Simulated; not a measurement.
# Na_i (void) in BP (F-43m), charge 0, part 2 of 2

How does the lattice of BP (F-43m) respond to Na_i (void) at charge 0, and which states lie at the filling edge? The model is a cell of 54 host atoms with 1 Na put in.

Plane-wave PAW DFT, r2SCAN; relaxation and single points of a defect supercell.

So far: The structure; Geometry, r2SCAN.

**2. Geometry, r2SCAN (continued)**

Level of this step: plane-wave PAW DFT, r2SCAN; relaxation of all atoms of a defect supercell; PAW set soft_1.

Relaxation path:

```
step  energy less that of the first step (eV)  largest force component (eV/Å)
   1                                   0.0000                          3.8138
   2                                  -2.2876                          1.9362
   3                                  -3.0321                          0.1223
   4                                  -3.0324                          0.0997
   5                                  -3.0352                          0.0151
   6                                  -3.0352                          0.0151
   7                                  -3.0353                          0.0088
   8                                  -3.0353                          0.0025
```

The atoms that moved most (Å, from the sites as typed, ahead of the random displacement, the mean shift of all atoms taken out):

```
atom      dx      dy      dz  length
  B5  -0.067   0.067   0.072   0.119
 B37   0.067   0.072  -0.067   0.119
 B47   0.072  -0.067   0.067   0.119
 B41  -0.068  -0.068  -0.068   0.117
 P52  -0.102  -0.001  -0.002   0.102
 P22  -0.002  -0.102  -0.001   0.102
 P36  -0.001  -0.002  -0.102   0.102
 P54   0.002   0.102  -0.004   0.102
```

The largest force component ends at 0.0025 eV/Å, within the tolerance of 0.02 eV/Å. The energy fell by 3.04 eV, counted from the randomly displaced start.

Neighbours of Na55 at the end:

```
atom  distance (Å)
 B41         2.082
 B37         2.083
  B5         2.083
 B47         2.083
 P54         2.370
 P24         2.370
 P40         2.370
 P36         2.371
 P22         2.371
 P52         2.371
```

**3. Single point on the relaxed structure**

This run also reports how far each state near the gap is spread, and the spin density at the nuclei.

Contents of q0_M1.point/input.yaml:

```yaml
crystal:
  checkpoint: "../q0_M1.relax.run"
  host: checkpoint
basis:
  ecutwfc: 500
  xc_grid: 2
hamiltonian:
  xc: r2scan
  pseudopotentials: { kind: paw, paw: { folder: soft_1 } }
kpoints:
  mp_grid: { grid: [2, 2, 2], shift: [0.5, 0.5, 0.5] }
magnetization:
  spin_polarized: true
  initial_magnetization: 1
  spin_locking: { lock_magnetization: hard }
scf:
  occupations: { method: fixed }
  max_iter: 60
output:
  forces: true
  eigenvalues: true
  charged_corrections:
    epsilon: 9.31
    static_epsilon: 9.42
    defect_position: [0.75, 0.083333, 0.75]
  eigenstates: { localisation: true }
  populations: true
  efg: {}
  band_densities: [{ bands: [v1, v1] }, { bands: [c1, c1] }]
  write_density: true
  write_potential: true
  volumetric_format: npy
  elf: true
checkpoint:
  read: "../q0_M1.relax.run"
  write: "../q0_M1.point.run"
  compress: false
  write_wavefunctions: false
  write_every: 100000
```

Started as:

```
$ dft run input.yaml --threads 4 --pin off --max-ram 7536MiB --backend cpu --events-out ev --progress --plain --runs-dir out
```

Numbers of over 12 decimals in the logs are rounded to 6 here.

The program printed:

```text
[...]
crystal.checkpoint: the structure is that of <dir>, a `relax` run, at its step 8: its result, under r2scan at a charge of 0 e; 55 atoms read, 0 with a starting moment; crystal.structure_sha256 for this input is
[...]
Crystal: 55 atoms, lattice volume = 630.129 Å³
Basis set: ecut = 500 eV, 16049 PW (Γ), exchange–correlation on 144×144×144 points (8 copies of the dense FFT grid, shifted against one another)
Bands: 168, of which v1, the nominal top of the filled ones, is band 113 counted from 1 (112 counted from 0)
Symmetry: 1 space group operations
[...]
k-points: 4 of 8 (time reversal used)
[...]
Stability of the state it starts from, as read at its close in the collinear treatment: not read, because the mixer in use, unlike msr1, does not test its closes by its own steps (another_mixer); its run was given moments
Starting moments: Σ|m| = 1 μB on 55 of 55 sites; this step starts from the density that it was given
[...]
SCF iter   1: F=—  HF=-26233.100020 eV  |F-HF|=—  |Δ(HF+E_count)|=         —  Δρ=2.36e-7 (↑2.36e-7 ↓2.23e-7)  dr2=1.38e-9  dr2_τ=5.27e-12  dr2_m=2.30e-11  M=1.000 μB ∫|m|=1.014 μB  β_m=1.20  ethr=1.94e-12  ⟨swp⟩=3.5  Hψ=3174  notcnv=0
[...]
SCF iter   2: F=-26233.100020 eV  HF=-26233.100020 eV  |F-HF|=2.98e-10  |Δ(HF+E_count)|=  3.42e-10  Δρ=1.91e-7 (↑1.91e-7 ↓1.69e-7)  dr2=9.06e-10  dr2_τ=3.17e-12  dr2_m=6.29e-12  M=1.000 μB ∫|m|=1.014 μB  ethr=1.00e-12  ⟨swp⟩=7.4  Hψ=5456  notcnv=0
SCF 1 converged in 2 iterations: F = -26233.100020 eV  dr2 = 9.06e-10
[...]
this state was not tested for a lower state beside it, because the mixer in use, unlike msr1, does not test its closes by its own steps (another_mixer; see scf.mixing.algorithm and scf.lower_state_search)
SCF converged after 2 iterations
Magnetization: 1.0000 μB (113.0000 up, 112.0000 down)
Absolute magnetization: 1.0155 μB (∫|ρ↑−ρ↓|, with the PAW one-centre terms)
[...]
Per-site moments (μB) at R_I (Å): [(0.00535681, 0.798148), (0.00420633, 0.804167), (0.00603226, 0.797135), [... 52 left out ...]
Free energy (F): -26233.100020 eV
[...]
Internal energy: -26233.100020 eV  (E = F + TS)
E sigma→0 (E₀):  -26233.100020 eV
Fermi energy:    11.077887 (↑ 11.077887, ↓ 9.166406) eV
[...]
--- Forces (eV/Å), atoms counted from 1 ---
  atom   1  B      0.00103488     0.00027819    -0.00107189
  atom   2  P     -0.00072754    -0.00106895     0.00126661
  [... 2 atoms left out ...]
  atom   5  B      0.00045220     0.00111938    -0.00106331
  [... 16 atoms left out ...]
  atom  22  P      0.00046585     0.00016038    -0.00074103
  [... 1 atom left out ...]
  atom  24  P      0.00066579     0.00142624    -0.00210809
  [... 11 atoms left out ...]
  atom  36  P     -0.00109173     0.00052211    -0.00110902
  atom  37  B      0.00162996    -0.00056390    -0.00004991
  [... 2 atoms left out ...]
  atom  40  P      0.00184988    -0.00179073    -0.00106499
  atom  41  B     -0.00011406    -0.00051832    -0.00128651
  [... 5 atoms left out ...]
  atom  47  B     -0.00111275    -0.00007836     0.00212751
  [... 6 atoms left out ...]
  atom  54  P     -0.00195932    -0.00068572     0.00109649
  atom  55  Na    -0.00180731     0.00071688     0.00247092
  max |Σ_I F_I| component: 4.93e-4 eV/Å
--- PAW observables at the nuclei: V_zz in 10²¹ V/m², potentials from the cell's mean, atoms counted from 1 ---
  [... 8 lines on atoms farther from the defect left out ...]
  atom   5  B  V_zz =    -0.775472   η = 0.1012   by run symmetry: allowed
            electrostatic potential = -325.708522 V   contact ρ = 485.413404 e/Å³   contact ρ_s (e/Å³): all electrons +0.152240, valence +0.143177
  [... 32 lines on atoms farther from the defect left out ...]
  atom  22  P  V_zz =    +3.496293   η = 0.3101   by run symmetry: allowed
[...]
atom  24  P  V_zz =    +3.298299   η = 0.2840   by run symmetry: allowed
[...]
atom  36  P  V_zz =    +3.496964   η = 0.3098   by run symmetry: allowed
[...]
atom  37  B  V_zz =    -0.775137   η = 0.1019   by run symmetry: allowed
[...]
atom  40  P  V_zz =    +3.297685   η = 0.2847   by run symmetry: allowed
[...]
atom  41  B  V_zz =    -0.715004   η = 0.0010   by run symmetry: allowed
[...]
atom  47  B  V_zz =    -0.775045   η = 0.1019   by run symmetry: allowed
[...]
atom  54  P  V_zz =    +3.298773   η = 0.2845   by run symmetry: allowed
[...]
atom  55  Na V_zz =    +0.060098   η = 0.0218   by run symmetry: allowed
[...]
--- Band table (eV; the first three rows and the last of 8) ---
[...]
[... further k-points left out ...]
--- Löwdin populations: 55 sites ---
  site symbol       q [e]    m [muB]
     0      B      3.6506     0.0161
     1      P      4.2894     0.0130
  [... 2 atoms left out ...]
     4      B      3.6525     0.0238
  [... 16 atoms left out ...]
    21      P      4.3796     0.0177
  [... 1 atom left out ...]
    23      P      4.3800     0.0208
  [... 11 atoms left out ...]
    35      P      4.3796     0.0177
    36      B      3.6525     0.0237
  [... 2 atoms left out ...]
    39      P      4.3800     0.0208
    40      B      3.6518     0.0221
  [... 5 atoms left out ...]
    46      B      3.6525     0.0237
  [... 6 atoms left out ...]
    53      P      4.3800     0.0208
    54     Na      8.2145     0.0008
  spilling = 0.008633 (of n_electrons = 225.000000)
--- Band densities, each state counted as filled ---
  window                                       electrons  max residual (eV)  cut levels
  bands: [v1, v1]                    1.000000 + 1.000000             7.1e-6           0
  bands: [c1, c1]                    1.000000 + 1.000000             1.5e-5           0
```

Wall time 49 s (4 threads of Arm Neoverse V2, shared host); peak memory 3.1 GiB; 3.2 min of CPU time.

From eigenstates.tsv, first k-point; energies on the run's zero. The participation number counts the atoms that a state is spread over, of 55; bands count from 0.

```
spin  band  energy (eV)  occupation  participation  largest share on  share
down   106        7.887        1.00           46.5                P4   0.03
down   107        8.215        1.00           53.8               B33   0.02
down   108        8.215        1.00           53.8               B33   0.02
down   109        8.415        1.00           53.9               B33   0.02
down   110        9.166        1.00           53.9               B31   0.02
down   111        9.166        1.00           53.9               B15   0.02
down   112       11.147        0.00           52.9               P24   0.03
down   113       11.157        0.00           53.1               P24   0.03
down   114       11.231        0.00           52.8               B41   0.03
down   115       11.483        0.00           48.0                B5   0.03
down   116       11.493        0.00           49.0               B37   0.03
  up   107        8.201        1.00           53.7               B33   0.02
  up   108        8.202        1.00           53.7               B33   0.02
  up   109        8.390        1.00           53.9               B33   0.02
  up   110        9.152        1.00           53.9               B31   0.02
  up   111        9.152        1.00           53.9               B15   0.02
  up   112       11.078        1.00           52.7               P24   0.03
  up   113       11.111        0.00           52.9               P24   0.03
  up   114       11.183        0.00           52.6               B41   0.03
  up   115       11.418        0.00           47.5                B5   0.03
  up   116       11.446        0.00           48.7               B37   0.03
  up   117       11.575        0.00           46.8                B7   0.04
```

Under r2SCAN at the first k-point of a 2×2×2 shifted mesh, the highest filled state is spin up, spread over 53 of 55 atoms, and the lowest empty one, 0.03 eV above it, is spin up, spread over 53 of 55 atoms.

Valence electrons by atom (Löwdin), nearest atoms first, with the excess over far atoms of the same element, which can also hold differences between inequivalent host sites (the log counts sites from 0):

```
atom  distance from the centre (Å)  electrons  excess
Na55                          0.01      8.215       -
 B47                          2.08      3.653   0.007
 B37                          2.08      3.653   0.007
 B41                          2.08      3.652   0.006
  B5                          2.09      3.653   0.007
 P24                          2.36      4.380   0.093
 P22                          2.37      4.380   0.093
 P36                          2.37      4.380   0.093
```

The atoms' spheres hold 0.27 of the 1 μB, none over 0.01 μB.

Contact couplings A = (2/3) μ0 ge μB gN μN ρs / (2S h), for each element's most abundant magnetic isotope:

```
atom  isotope  distance from the centre (Å)  contact spin density (e/Å³)  A (MHz)
 P50      31P                          5.07                        0.191     51.2
  P4      31P                          5.07                        0.191     51.2
 P30      31P                          5.07                        0.191     51.1
 P24      31P                          2.36                        0.158     42.5
 P54      31P                          2.37                        0.157     42.2
 P40      31P                          2.37                        0.157     42.2
 P44      31P                          5.07                        0.125     33.5
  P2      31P                          5.07                        0.124     33.2
 P12      31P                          5.07                        0.124     33.2
  B3      11B                          3.79                        0.156     33.1
```

Spin density in the ac plane at fractional y = 0.083, through the centre, with atoms of Na within 0.45 Å of it.

Ten even steps from '0' (-0.03 × 1e-3 e/Å³) to '9' (4.92 × 1e-3 e/Å³), each cell a mean:
```
542100001343210037974211002
465332211345543224676443212
355555422245777522345665422
134566532124689742112466531
112345532112468752101245531
211223443111246763102124553
421111344321124676311113676
643110025532123468731012577
565321002453222225874212332
168753200244444211576433210
148997420124566410256654310
136899631012467520124565421
124678742112356531112345432
222346653211245642111223443
422223444321124654211111245
642111124542112454432100135
553211001553111222443211113
243322100354322210244322111
023343211133444310023443210
002345321012355421012344310
001245431001246642112234421
111234542101135653211223443
321112454211112576421112355
531000134421000268742100124
```
Columns run along a (9.6 Å), rows up along c (9.6 Å). Atoms in or near the plane, at fractional coordinates: Na at (0.75, 0.75).

Valence density in the ac plane at fractional y = 0.083, through the centre, with atoms of Na within 0.45 Å of it. It is the smooth field of the valence electrons, not physical close to the nuclei.

Values in e/Å³, 13 rows by 16 columns, each cell a mean:
```
 1  0  0  0  1  1  0  0  0  0  1  0  0  0  0  1
 0  0  0  0  0  0  0  0  0  0  0  0  0  0  0  0
 0  0  0  0  0  0  0  0  0  0  0  6  5  0  0  0
 0  0  0  0  0  0  0  0  0  0  0  5 12  1  0  0
 1  0  0  0  1  1  0  0  0  0  1  0  0  0  0  1
 0  0  0  0  0  0  0  0  0  0  0  0  0  0  0  0
 0  0  0  0  0  0  0  0  0  0  0  0  0  0  0  0
 0  0  0  0  0  0  0  0  0  0  0  0  0  0  0  0
 0  0  0  0  1  1  0  0  0  1  1  0  0  0  0  1
 1  0  0  0  0  1  0  0  0  0  1  0  0  0  0  1
 0  0  0  0  0  0  0  0  0  0  0  0  0  0  0  0
 0  0  0  0  0  0  0  0  0  0  0  0  0  0  0  0
 0  0  0  0  1  0  0  0  0  0  0  0  0  0  0  1
```
Columns run along a (9.6 Å), rows up along c (9.6 Å). Atoms in or near the plane, at fractional coordinates: Na at (0.75, 0.75).

Electrostatic potential energy in the ac plane at fractional y = 0.083, through the centre, with atoms of Na within 0.45 Å of it. With pseudopotentials it is smooth inside the atoms' cores, unlike the true potential.

Values in eV, 13 rows by 16 columns, each cell a mean:
```
 2 10 11 10  3  0  9 11 11  7  1  7 11 11  9  0
 9 10 10 10 10  9 10 11 10  9  6  5  8 10 10 10
12 12 12 11 11 12 12 12 11  9  3 -5 -2  6 10 11
11 12 12 10  7 10 12 12 11  8  6 -3 -5 -1  7  8
 3 10 12  9  0  0  9 12 10  4  0  6  3  4  7  1
 6  9 11 10  9  6  9 11 10  9  6  8 10  9 10  8
12 12 11 10 11 12 12 12 10 11 11 12 12 11 10 11
12 13 12 10  9 11 12 12 11  9 10 12 13 12 10 10
 6 12 12  9  1  3 10 12 11  4  0  9 12 12  7  0
 3 10 11 10  6  2  8 11 11  8  2  6 11 11 10  3
10 11 11 10 11 11 11 11 10 11 11 11 11 10 10 11
12 12 12 11 11 12 12 12 11 10 11 12 12 12 10 11
 9 12 12  9  3  7 12 12 10  5  4 10 12 12  7  3
```
Columns run along a (9.6 Å; values clipped at the 3rd and 97th percentile), rows up along c (9.6 Å). Atoms in or near the plane, at fractional coordinates: Na at (0.75, 0.75).

From the caveats of place-levels on the r2SCAN run of this state at a 2×2×2 shifted mesh, each cut to its opening words:

- charge 0 (1 μB): flagged: stability check not made

**4. Outcome**

| Item | Value |
| --- | --- |
| charge | 0 |
| total moment | 1.00 μB, locked in the input |
| energy gained in the first finished relaxation of this state as set up | 3.04 eV, from the start as set up |
| largest displacement from the places given at the start | 0.12 Å |
| neighbours of Na55 | B 2.08, B 2.08, B 2.08, B 2.08, P 2.37, P 2.37, P 2.37, P 2.37, P 2.37, P 2.37 Å |
| highest filled state at the first k-point | spin up, spread over 53 of 55 atoms |
| lowest empty state at the first k-point | 0.03 eV above it, spin up, spread over 53 of 55 atoms |

**Reading.** At charge 0 the cell relaxes by 3.04 eV from its start (a figure that depends in part on that start) in its first finished relaxation; after the last one (r2SCAN) atoms stand up to 0.12 Å from the places given at the start; at the first k-point the highest filled state is spread over 53 of 55 atoms and the lowest empty one lies 0.03 eV above it. place-levels (r2SCAN) holds charge 0 at 1 μB, and puts (+1/0) at 1.39 eV above the valence top, with a gap of 1.41 eV. The energy fell by 3.035 eV from the randomly displaced start; against the sites as typed, B5 ends farthest off, by 0.12 Å, once the mean shift is taken out. Under r2SCAN the spin or a carrier reads as spread out; as far as it is, those hyperfine couplings shrink as the cell grows and aren't those of a centre alone. Keep in mind: r2SCAN makes the gap too small and tends to spread out bound carriers.

[Logs are printed without paths, hosts, clocks, repeated set-up lines and the standing remarks that a program may print on its own settings, such as how far it seeks lower states.]

[Hosts, paths, dates, database ids (printed as entryN), source tags and the programs' standing remarks are cut or masked in the printed files.]

[A defect's name tells the site on which it was built; relaxed atoms can leave that site.]

[For some hosts the program warned that the k-mesh of the response run may be too coarse for force constants and the static dielectric constant; such warnings are not shown here.]
